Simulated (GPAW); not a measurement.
# CdTe: plasmons and their dispersion

Wanted: the plasmon energy of CdTe and how it moves with q. The cell comes from an older database entry, whose edges can differ from later determinations, mostly by under a per cent.

Method: DFT, LDA, plane-wave PAW (GPAW data sets), scalar-relativistic, RPA, finite momentum transfer, in GPAW 26.7.0.

The database entry behind the starting cell differs from later determinations by our own check (an axis about 1.1 % short against later determinations), so it need not match the best structure at ambient conditions.

## (1) Set-up

The structure is cubic, space group F-43m (No. 216). The conventional cell has a = 6.410 Å, b = 6.410 Å, c = 6.410 Å, α = 90.00°, β = 90.00°, γ = 90.00°. Nearest to Te lie 4 Cd at 2.78 Å. Cd has 4 Te at 2.78 Å nearest. Farther neighbours and most contacts between anions are not listed.

## (2) Ground state

The self-consistent density comes first; it also tells whether there is a gap, which decides the occupations and the need for a Drude term.

This step: DFT, LDA, plane-wave PAW (GPAW data sets), scalar-relativistic, ground state (GPAW 26.7.0).

The input, gs.py:

```python
from ase import Atoms
from ase.dft.bandgap import bandgap
from gpaw import GPAW, PW, FermiDirac

atoms = Atoms(['Te', 'Cd'],
              cell=[[0.000000000000, 3.205000000000, 3.205000000000],
                    [3.205000000000, 0.000000000000, 3.205000000000],
                    [3.205000000000, 3.205000000000, 0.000000000000]],
              scaled_positions=[[0.750000000000, 0.750000000000, 0.750000000000],
                                [0.000000000000, 0.000000000000, 0.000000000000]],
              pbc=[True, True, True])
atoms.calc = GPAW(mode=PW(500), xc='LDA', kpts={'size': (6, 6, 6), 'gamma': True},
                  occupations=FermiDirac(0.05), maxiter=150, txt='gs.txt')
print('energy (eV)', atoms.get_potential_energy())
print('Fermi level (eV)', atoms.calc.get_fermi_level())
print('valence electrons', atoms.calc.get_number_of_electrons())
print('gap (eV)', bandgap(atoms.calc, output=None)[0])
print('direct gap (eV)', bandgap(atoms.calc, direct=True, output=None)[0])
atoms.calc.write('gs.gpw')
```

Started as:

```
> OMP_NUM_THREADS=1 python gs.py
```

Numbers of over 12 decimals in the logs are rounded to 6 here.

What it wrote:

```text
__  _  _
 | _ |_)|_||  |
 |__||  | ||/\| - 26.7.0

Versions:
  Python: 3.12.14
  ASE:    3.29.0
  Numpy:  2.5.5
  Scipy:  1.18.1
  Libxc:  7.0.0

Input parameters:
  mode=PW(ecut=500.0),
  kpts=MonkhorstPack(size=(6, 6, 6), gamma=True),
  maxiter=150,
  occupations=Occupations(name='fermi-dirac', width=0.05, fixmagmom=False),
  xc=XC(name='LDA')

Diagonalizing LCAO Hamiltonian
Converting LCAO to pw mode

[...]
|          1 |        -4.574 |     2.000 |
|          2 |        -4.574 |     2.000 |
[...]
|         11 |         8.267 |     0.000 |
|         12 |         8.267 |     0.000 |

Gap: 0.610 eV
Transition (v -> c):
  (s=0, k=0, n=8, [0.00, 0.00, 0.00]) -> (s=0, k=0, n=9, [0.00, 0.00, 0.00])
No difference between direct/indirect transitions

--- standard output ---
energy (eV) -6.327577
Fermi level (eV) 4.109427
valence electrons 18.0
gap (eV) 0.609546
direct gap (eV) 0.609546
[key lines of the parts left out:]
Converged in 8 steps
Free energy:      -6.327590
dipole moment: (-16.656907, -16.656907, -16.656907)  # |e|*Ang
```

Wall time 6.8 s (1 thread of Arm Neoverse V1, shared host); peak memory 0.13 GiB.

Read-outs, printed or worked out from the files:

- energy: -6.328 eV
- Fermi energy: 4.109 eV
- gap on the k-mesh: 0.6095 eV
- direct gap on the mesh: 0.6095 eV
- electrons: 18

There is a gap, 0.61 eV on this mesh (points off the mesh can give less).

## (3) Bands for the response

At the fixed density, many empty bands are solved on the mesh of the response, since the spectrum sums over them.

This step: DFT, LDA, plane-wave PAW (GPAW data sets), scalar-relativistic, bands at fixed density (GPAW 26.7.0).

The input, nscf.py:

```python
from ase.dft.bandgap import bandgap
from gpaw import GPAW, FermiDirac

calc = GPAW('gs.gpw').fixed_density(kpts={'size': (9, 9, 9), 'gamma': True}, nbands=64, convergence={'bands': 58},
                                    occupations=FermiDirac(0.001), txt='nscf.txt')
print('gap (eV)', bandgap(calc, output=None)[0])
print('direct gap (eV)', bandgap(calc, direct=True, output=None)[0])
print('top band over the Fermi level (eV)', min(calc.get_eigenvalues(kpt=k)[57] for k in range(len(calc.get_ibz_k_points()))) - calc.get_fermi_level())
calc.write('full.gpw', mode='all')
```

Started as:

```
> OMP_NUM_THREADS=1 python nscf.py
```

What it wrote:

```text
Diagonalizing LCAO Hamiltonian
Converting LCAO to pw mode
convergence criteria:
- Maximum integral of absolute [eigenst]ate change: 4e-08 eV^2 / valence electron
maximum number of iterations: 150

SCF iterations
|iter     |      energy | eigst |  dens |
|iter:   1||             | +3.97 |       |
|iter:   2||             | +2.72 |       |
|iter:   3||             | +1.62 |       |
[...]
|iter:  13||             | -6.78 |       |
|iter:  14||             | -7.14 |       |
|iter:  15||             | -7.48c|       |
SCF steps: 15
  __  _  _
 | _ |_)|_||  |
 |__||  | ||/\| - 26.7.0

Versions:
  Python: 3.12.14
  ASE:    3.29.0
  Numpy:  2.5.5
  Scipy:  1.18.1
  Libxc:  7.0.0

Input parameters:
  mode=PW(ecut=500.0),
  convergence={'bands': 58},
  gpts=array([24, 24, 24]),
  kpts=MonkhorstPack(size=(9, 9, 9), gamma=True),
  maxiter=150,
  nbands=64,
  occupations=Occupations(name='fermi-dirac', width=0.001, fixmagmom=False),
  parallel={},
  xc=XC(name='LDA')

--- standard output ---
gap (eV) 0.609546
direct gap (eV) 0.609546
top band over the Fermi level (eV) 37.928783
```

Run time: 1.8 min. Hardware: 1 thread; peak memory 0.21 GiB.

## (4) Loss at finite momentum

At finite momentum transfer the loss function −Im 1/ε shows plasmons and single-particle transitions.

This step: DFT, LDA, plane-wave PAW (GPAW data sets), scalar-relativistic, RPA, finite momentum transfer (GPAW 26.7.0).

The input, eels.py:

```python
import numpy as np
from gpaw.response.df import DielectricFunction

df = DielectricFunction('full.gpw', frequencies={'type': 'nonlinear', 'domega0': 0.03, 'omega2': 8},
                        ecut=50,
                        eta=0.15,
                        nbands=58,
                        txt='df.txt')
for i, q_c in enumerate([[0.1111111111, 0.0000000000, 0.0000000000], [0.2222222222, 0.0000000000, 0.0000000000], [0.3333333333, 0.0000000000, 0.0000000000], [0.4444444444, 0.0000000000, 0.0000000000]]):
    df.get_eels_spectrum(xc='RPA', q_c=np.array(q_c), filename=f'eels_{i}.csv')
```

Started as:

```
> OMP_NUM_THREADS=1 python eels.py
```

What it wrote:

```text
Using integrator: PointIntegrator
NonLinearFrequencyDescriptor(from 0.000 to 54.352 eV, 476 points)
Nonperiodic BCs:  [False False False]
Using integrator: PointIntegrator
NonLinearFrequencyDescriptor(from 0.000 to 54.352 eV, 476 points)
Nonperiodic BCs:  [False False False]

Calculating chi0 body with:
    Ground state adapter containing:
    Number of spins: 1
    Number of kpoints: 729
    Number of irreducible kpoints: 35
    Number of completely occupied states: 9
    Number of partially occupied states: 9

    Linear response parametrization:
    q_c: [0.1111111111, 0.0, 0.0]
    Number of frequency points: 476
    Planewave cutoff: 50.0
    Number of bands: 58
    Number of planewaves: 59
    Broadening (eta): 0.15

Integrating chi0 body.

Symmetries of q_c:
    Direct symmetries (Uq -> q): 6
    Indirect symmetries (TUq -> q): 0
In total 6 allowed symmetries.

165 groups of equivalent kpoints. 77.366255% reduction.

Integral kind: spectral function
```

Elapsed: 89 s, on 1 thread; peak memory 0.3 GiB.

Read-outs, printed or worked out from the files:

```
centre of weight of the strongest loss peak in the window : 14.15 eV
```

The loss function −Im 1/ε(q,E) has structure finer than the step of the table below, so its rows give means over 2 eV, whole bins alone (the curve runs from 0 to 36 eV). Peaks (eV: height): q = 0.19 Å⁻¹ 12.1: 1.49, 15.0: 1.53; q = 0.38 Å⁻¹ 14.9: 1.44; q = 0.57 Å⁻¹ 15.6: 1.39; q = 0.75 Å⁻¹ 17.5: 1.29.

The momentum lies along (-0.58, 0.58, 0.58); sum at mesh points, not converged in k. Table of loss function −Im 1/ε(q,E) by energy loss; means over each step:

| energy loss (eV) | q = 0.19 Å⁻¹ | q = 0.38 Å⁻¹ | q = 0.57 Å⁻¹ | q = 0.75 Å⁻¹ |
| --- | --- | --- | --- | --- |
| 2 | 0.0246 | 0.0112 | 0.00550 | 0.00426 |
| 4 | 0.0825 | 0.0745 | 0.0501 | 0.0348 |
| 6 | 0.163 | 0.142 | 0.132 | 0.112 |
| 8 | 0.326 | 0.300 | 0.241 | 0.204 |
| 10 | 0.718 | 0.610 | 0.510 | 0.410 |
| 12 | 1.21 | 1.08 | 0.858 | 0.634 |
| 14 | 1.36 | 1.25 | 1.06 | 0.832 |
| 16 | 1.23 | 1.26 | 1.27 | 1.13 |
| 18 | 0.851 | 0.925 | 1.01 | 1.08 |
| 20 | 0.764 | 0.777 | 0.785 | 0.812 |
| 22 | 0.637 | 0.633 | 0.653 | 0.705 |
| 24 | 0.508 | 0.518 | 0.533 | 0.564 |
| 26 | 0.405 | 0.392 | 0.402 | 0.424 |
| 28 | 0.386 | 0.375 | 0.364 | 0.365 |
| 30 | 0.304 | 0.310 | 0.310 | 0.311 |
| 32 | 0.226 | 0.243 | 0.251 | 0.254 |
| 34 | 0.210 | 0.221 | 0.236 | 0.243 |

## (5) Outcome

* centre of weight of the strongest loss peak in the window (loss at finite momentum, q = 0.19 per Å): 14.1 eV

In words: At q = 0.19 Å⁻¹ the loss function has distinct maxima near 12.1 eV, 13.7 eV, 15.0 eV and 16.8 eV. Loss at finite momentum: the centre of weight of the main loss peak, taken over the points above half height, moves from 14.1 eV at q = 0.19 Å⁻¹ to 17.2 eV at 0.75 Å⁻¹. Heights and fine structure depend on the k-mesh and the broadening typed. Spin-orbit coupling is left out although heavy atoms are present. The window ends at 36 eV, and stronger loss can lie above it. Excitons are missing, and the LDA gap shifts the onset of loss.

[Machine, clock and banner lines and Python warnings are left out of the logs.]

[Logs are printed without paths, hosts, clocks, repeated set-up lines and the standing remarks that a program may print on its own settings, such as how far it seeks lower states.]

[Hosts, paths, dates, database ids (printed as entryN), source tags and the programs' standing remarks are cut or masked in the printed files.]
